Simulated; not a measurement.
# Zr_Mg in MgO (Fm-3m), charge +1, part 2 of 2

One charge state (+1) of a substitutional impurity in MgO (Fm-3m), run in a cell of 54 host atoms with 1 Mg taken out and 1 Zr put in.

Plane-wave PAW DFT, r2SCAN; relaxation and single points of a defect supercell at fixed charge in a uniform background.

So far: The structure; Relaxing the atoms, r2SCAN.

### 3. Levels and charges at this geometry

Level of this step: plane-wave PAW DFT, r2SCAN; single point of a charged defect supercell on the structure relaxed with r2SCAN; PAW set soft_1.

Defect states can disperse in a cell of this size, so the energy is taken again at a 2×2×2 shifted mesh, on the relaxed structure. This run also reports how far each state near the gap is spread, and the spin density at the nuclei.

The sampling is now a 2×2×2 shifted mesh.

qp1_M1.point/input.yaml

```yaml
crystal:
  checkpoint: "../qp1_M1.relax.run"
  host: checkpoint
total_charge: 1
basis:
  ecutwfc: 500
  xc_grid: 2
hamiltonian:
  xc: r2scan
  pseudopotentials: { kind: paw, paw: { folder: soft_1 } }
kpoints:
  mp_grid: { grid: [2, 2, 2], shift: [0.5, 0.5, 0.5] }
magnetization:
  spin_polarized: true
  initial_magnetization: 1
  spin_locking: { lock_magnetization: hard }
scf:
  occupations: { method: fermi_dirac, width: 0.01 }
  max_iter: 100
output:
  forces: true
  eigenvalues: true
  charged_corrections:
    epsilon: 3.24
    static_epsilon: 10.37
    defect_position: [0.666667, 0.666667, 0.333333]
  eigenstates: { localisation: true }
  populations: true
  efg: {}
checkpoint:
  read: "../qp1_M1.relax.run"
  write: "../qp1_M1.point.run"
  compress: false
  write_wavefunctions: false
  write_every: 100000
```

On the command line:

```sh
> dft run input.yaml --threads 4 --pin off --max-ram 7536MiB --backend cpu --events-out ev --progress --plain --runs-dir out
```

Numbers of over 12 decimals in the logs are rounded to 6 here.

Log:

```text
[...]
crystal.checkpoint: the structure is that of <dir>, a `relax` run, at its step 9: its result, under r2scan at a charge of 1 e; 54 atoms read, 0 with a starting moment; crystal.structure_sha256 for this input is
Zr: output.efg is read without spin–orbit coupling, which moves field gradients at and beside such atoms by some per cent and up to a factor of two; PAW files take it under magnetization.noncollinear and magnetization.spin_orbit
[...]
Crystal: 54 atoms, lattice volume = 502.776 Å³
Basis set: ecut = 500 eV, 12675 PW (Γ), exchange–correlation on 144×144×144 points (8 copies of the dense FFT grid, shifted against one another)
Bands: 271, of which v1, the nominal top of the filled ones, is band 217 counted from 1 (216 counted from 0)
Symmetry: 1 space group operations
[...]
k-points: 4 of 8 (time reversal used)
[...]
Stability of the state it starts from, as read at its close in the collinear treatment: not read, because the mixer in use, unlike msr1, does not test its closes by its own steps (another_mixer); its run was given moments
Starting moments: Σ|m| = 1 μB on 54 of 54 sites; this step starts from the density that it was given
[...]
SCF iter  11: F=-69732.702142 eV  HF=-69732.702142 eV  |F-HF|=1.85e-9  |Δ(HF+E_count)|=   1.28e-8  Δρ=9.17e-7 (↑8.26e-7 ↓9.17e-7)  dr2=8.10e-9  dr2_τ=1.41e-10  dr2_m=1.70e-10  M=1.000 μB ∫|m|=1.095 μB  ethr=1.48e-11  ⟨swp⟩=4.0  Hψ=5888  notcnv=0
SCF 1 converged in 11 iterations: F = -69732.702142 eV  dr2 = 8.10e-9
[...]
this state was not tested for a lower state beside it, because the mixer in use, unlike msr1, does not test its closes by its own steps (another_mixer; see scf.mixing.algorithm and scf.lower_state_search)
SCF converged after 11 iterations
Magnetization: 1.0000 μB (217.0000 up, 216.0000 down)
Absolute magnetization: 1.1024 μB (∫|ρ↑−ρ↓|, with the PAW one-centre terms)
[...]
Per-site moments (μB) at R_I (Å): [(7.900859303753889e-5, 0.843794), (-0.000155323, 0.850492), (6.173409420766673e-6, 0.866424), [... 51 left out ...]
Free energy (F): -69732.702142 eV
[...]
Internal energy: -69732.702142 eV  (E = F + TS)
E sigma→0 (E₀):  -69732.702142 eV
Fermi energy:    13.289889 (↑ 13.289889, ↓ 11.045360) eV
[...]
--- Forces (eV/Å), atoms counted from 1 ---
  atom   1  Mg     0.00240745     0.00469329    -0.01053133
  atom   2  O      0.00126203     0.00383444     0.00374065
  [... 12 atoms left out ...]
  atom  15  Mg    -0.00333674    -0.00582251    -0.00301489
  [... 12 atoms left out ...]
  atom  28  O     -0.02415094    -0.03525913    -0.05409108
  [... 3 atoms left out ...]
  atom  32  O     -0.02131484    -0.05278497    -0.03365346
  atom  33  Mg     0.00396230     0.00326295     0.00463538
  atom  34  O      0.06769142     0.02927439     0.03155167
  [... 9 atoms left out ...]
  atom  44  O     -0.06651848    -0.03086387    -0.03135334
  [... 1 atom left out ...]
  atom  46  O      0.02207625     0.05293449     0.03512383
  atom  47  Mg    -0.00021114    -0.01291643     0.01041787
  [... 2 atoms left out ...]
  atom  50  O      0.02298650     0.03420046     0.05372188
  atom  51  Zr    -0.00245931    -0.00309681     0.00137295
  [... 3 atoms left out ...]
  max |Σ_I F_I| component: 2.11e-2 eV/Å
--- PAW observables at the nuclei: V_zz in 10²¹ V/m², potentials from the cell's mean, atoms counted from 1 ---
  [... 28 lines on atoms farther from the defect left out ...]
  atom  15  Mg V_zz =    +0.285978   η = 0.3687   by run symmetry: allowed
            electrostatic potential = -1106.130252 V   contact ρ = 7811.470273 e/Å³   contact ρ_s (e/Å³): all electrons -0.019722, valence -0.018935
  [... 24 lines on atoms farther from the defect left out ...]
  atom  28  O  V_zz =    +1.457872   η = 0.6656   by run symmetry: allowed
[...]
atom  32  O  V_zz =    +1.456636   η = 0.6686   by run symmetry: allowed
[...]
atom  33  Mg V_zz =    +0.284291   η = 0.3555   by run symmetry: allowed
[...]
atom  34  O  V_zz =    -1.738743   η = 0.0044   by run symmetry: allowed
[...]
atom  44  O  V_zz =    -1.735114   η = 0.0046   by run symmetry: allowed
[...]
atom  46  O  V_zz =    +1.457151   η = 0.6671   by run symmetry: allowed
[...]
atom  47  Mg V_zz =    +0.239161   η = 0.3515   by run symmetry: allowed
[...]
atom  50  O  V_zz =    +1.457813   η = 0.6669   by run symmetry: allowed
[...]
atom  51  Zr V_zz =    +4.691874   η = 0.0320   by run symmetry: allowed
[...]
--- Charged-cell corrections in eV (Makov–Payne, q = +1.000 e, ε = 3.240 of the electrons, 10.370 with the ions) ---
[...]
E_corr1          = +0.807157  (monopole, q²α_M/2εL)
  F Makov-Payne    = n/a  (the rows are of the electrons' constant alone; dft place-levels tells what screens the charge)
[...]
--- Band table (eV; the first three rows and the last of 8) ---
[...]
[... further k-points left out ...]
--- Löwdin populations: 54 sites ---
  site symbol       q [e]    m [muB]
     0     Mg      8.4304    -0.0001
     1      O      7.4219    -0.0002
  [... 12 atoms left out ...]
    14     Mg      8.4249     0.0015
  [... 12 atoms left out ...]
    27      O      7.2450     0.0263
  [... 3 atoms left out ...]
    31      O      7.2451     0.0263
    32     Mg      8.4249     0.0015
    33      O      7.1936    -0.0090
  [... 9 atoms left out ...]
    43      O      7.1938    -0.0090
  [... 1 atom left out ...]
    45      O      7.2451     0.0263
    46     Mg      8.4249     0.0019
  [... 2 atoms left out ...]
    49      O      7.2450     0.0263
    50     Zr     11.1260     0.8817
  [... 3 atoms left out ...]
  spilling = 0.008226 (of n_electrons = 433.000000)
```

Elapsed: 2.9 min, on 4 threads of Arm Neoverse V1, shared host; peak memory 3.9 GiB.

Under r2SCAN at a 2×2×2 shifted mesh the largest force component on this structure is 0.07 eV/Å.

From eigenstates.tsv, first k-point; energies on the run's zero. The participation number counts the atoms that a state is spread over, of 54; bands count from 0.

| spin | band | energy (eV) | occupation | participation | largest share on | share |
| --- | --- | --- | --- | --- | --- | --- |
| down | 210 | 7.574 | 1.00 | 21.5 | O14 | 0.07 |
| down | 211 | 7.636 | 1.00 | 27.2 | O24 | 0.05 |
| down | 212 | 7.716 | 1.00 | 28.2 | O2 | 0.05 |
| down | 213 | 7.727 | 1.00 | 24.9 | O24 | 0.07 |
| down | 214 | 8.015 | 1.00 | 28.3 | O14 | 0.05 |
| down | 215 | 8.016 | 1.00 | 27.6 | O14 | 0.05 |
| down | 216 | 14.081 | 0.00 | 2.8 | Zr51 | 0.58 |
| down | 217 | 14.090 | 0.00 | 2.7 | Zr51 | 0.59 |
| down | 218 | 14.272 | 0.00 | 53.4 | Zr51 | 0.02 |
| down | 219 | 14.626 | 0.00 | 2.9 | Zr51 | 0.57 |
| down | 220 | 16.206 | 0.00 | 52.8 | O20 | 0.02 |
| up | 211 | 7.629 | 1.00 | 26.7 | O24 | 0.05 |
| up | 212 | 7.708 | 1.00 | 27.5 | O2 | 0.05 |
| up | 213 | 7.721 | 1.00 | 24.5 | O24 | 0.07 |
| up | 214 | 8.007 | 1.00 | 27.9 | O14 | 0.05 |
| up | 215 | 8.012 | 1.00 | 27.4 | O14 | 0.05 |
| up | 216 | 12.826 | 1.00 | 2.5 | Zr51 | 0.61 |
| up | 217 | 13.681 | 0.00 | 2.7 | Zr51 | 0.60 |
| up | 218 | 13.693 | 0.00 | 2.6 | Zr51 | 0.60 |
| up | 219 | 14.230 | 0.00 | 53.3 | O28 | 0.02 |
| up | 220 | 16.159 | 0.00 | 52.4 | O32 | 0.03 |
| up | 221 | 16.721 | 0.00 | 38.0 | Zr51 | 0.10 |

Under r2SCAN at the first k-point of a 2×2×2 shifted mesh, the highest filled state is spin up, spread over 3 of 54 atoms, and the lowest empty one, 0.85 eV above it, is spin up, spread over 3 of 54 atoms.

Löwdin populations of the atoms near the centre, and their excess over far atoms of the same element, which can also hold differences between inequivalent host sites (the log counts sites from 0):

| atom | distance from the centre (Å) | electrons | excess |
| --- | --- | --- | --- |
| Zr51 | 0.00 | 11.126 | - |
| O34 | 2.10 | 7.194 | -0.228 |
| O44 | 2.10 | 7.194 | -0.228 |
| O46 | 2.18 | 7.245 | -0.177 |
| O28 | 2.19 | 7.245 | -0.177 |
| O50 | 2.19 | 7.245 | -0.177 |
| O32 | 2.19 | 7.245 | -0.177 |
| Mg15 | 3.01 | 8.425 | -0.008 |

The largest moments in the atoms' spheres: Zr51 0.38, O28 0.03, O50 0.03, O46 0.03, O32 0.03, O34 -0.01 μB.

Contact couplings A = (2/3) μ0 ge μB gN μN ρs / (2S h), for each element's most abundant magnetic isotope:

| atom | isotope | distance from the centre (Å) | contact spin density (e/Å³) | A (MHz) |
| --- | --- | --- | --- | --- |
| Zr51 | 91Zr | 0.00 | -1.97 | 121.7 |
| O28 | 17O | 2.19 | 0.0644 | -5.8 |
| O46 | 17O | 2.18 | 0.0644 | -5.8 |
| O32 | 17O | 2.19 | 0.0643 | -5.8 |
| O50 | 17O | 2.19 | 0.0643 | -5.8 |
| O24 | 17O | 4.70 | 0.0322 | -2.9 |
| O42 | 17O | 4.70 | 0.0322 | -2.9 |
| O10 | 17O | 4.70 | 0.0288 | -2.6 |
| O14 | 17O | 4.70 | 0.0287 | -2.6 |
| O34 | 17O | 2.10 | -0.0173 | 1.6 |

From the caveats of place-levels on the r2SCAN run of this state at a 2×2×2 shifted mesh, each cut to its opening words:

- charge +1 (1 μB): its alignment with the host at atomic sites is doubtful: the cell is too small to show whether the defect's potential has decayed: take a larger one
- charge +1 (1 μB): flagged: stability check not made

### 4. Results

* charge: +1
* total moment: 1.00 μB, locked in the input
* energy gained in the first finished relaxation of this state as set up: 1.38 eV, from the randomly displaced start
* largest displacement from the ideal sites: 0.08 Å
* neighbours of Zr51: O 2.10, O 2.10, O 2.19, O 2.19, O 2.19, O 2.19 Å
* correction by place-levels, image charge and alignment (r2SCAN): 0.67 eV
* move of Zr51 off its site: 0.00 Å
* highest filled state at the first k-point: spin up, spread over 3 of 54 atoms
* lowest empty state at the first k-point: 0.85 eV above it, spin up, spread over 3 of 54 atoms
* largest contact hyperfine coupling: 122 MHz (91Zr, Zr51)

**Reading.** At charge +1 the cell relaxes by 1.38 eV from its start (a figure that depends in part on that start) in its first finished relaxation; after the last one (r2SCAN) atoms stand up to 0.08 Å from the ideal sites; at the first k-point the highest filled state is spread over 3 of 54 atoms and the lowest empty one lies 0.85 eV above it. place-levels (r2SCAN) holds charge +1 at 1 μB, and puts (+2/+1) at 4.15 eV and (+1/0) at 5.11 eV above the valence top, with a gap of 5.68 eV. The energy fell by 1.375 eV from the randomly displaced start; against the sites as typed, O46 ends farthest off, by 0.08 Å, once the mean shift is taken out. Against a neutral run at the same places, place-levels reads the difference in charge as narrow (1.11 Å where it is widest against the cell, wide from 1.26 Å); the carrier so read can be that of either run. Limits: the images are only 8.9 Å apart; r2SCAN makes the gap too small and tends to spread out bound carriers.

[Logs are printed without paths, hosts, clocks, repeated set-up lines and the standing remarks that a program may print on its own settings, such as how far it seeks lower states.]

[Hosts, paths, dates, database ids (printed as entryN), source tags and the programs' standing remarks are cut or masked in the printed files.]

[A defect's name tells the site on which it was built; relaxed atoms can leave that site.]

[For some hosts the program warned that the k-mesh of the response run may be too coarse for force constants and the static dielectric constant; such warnings are not shown here.]
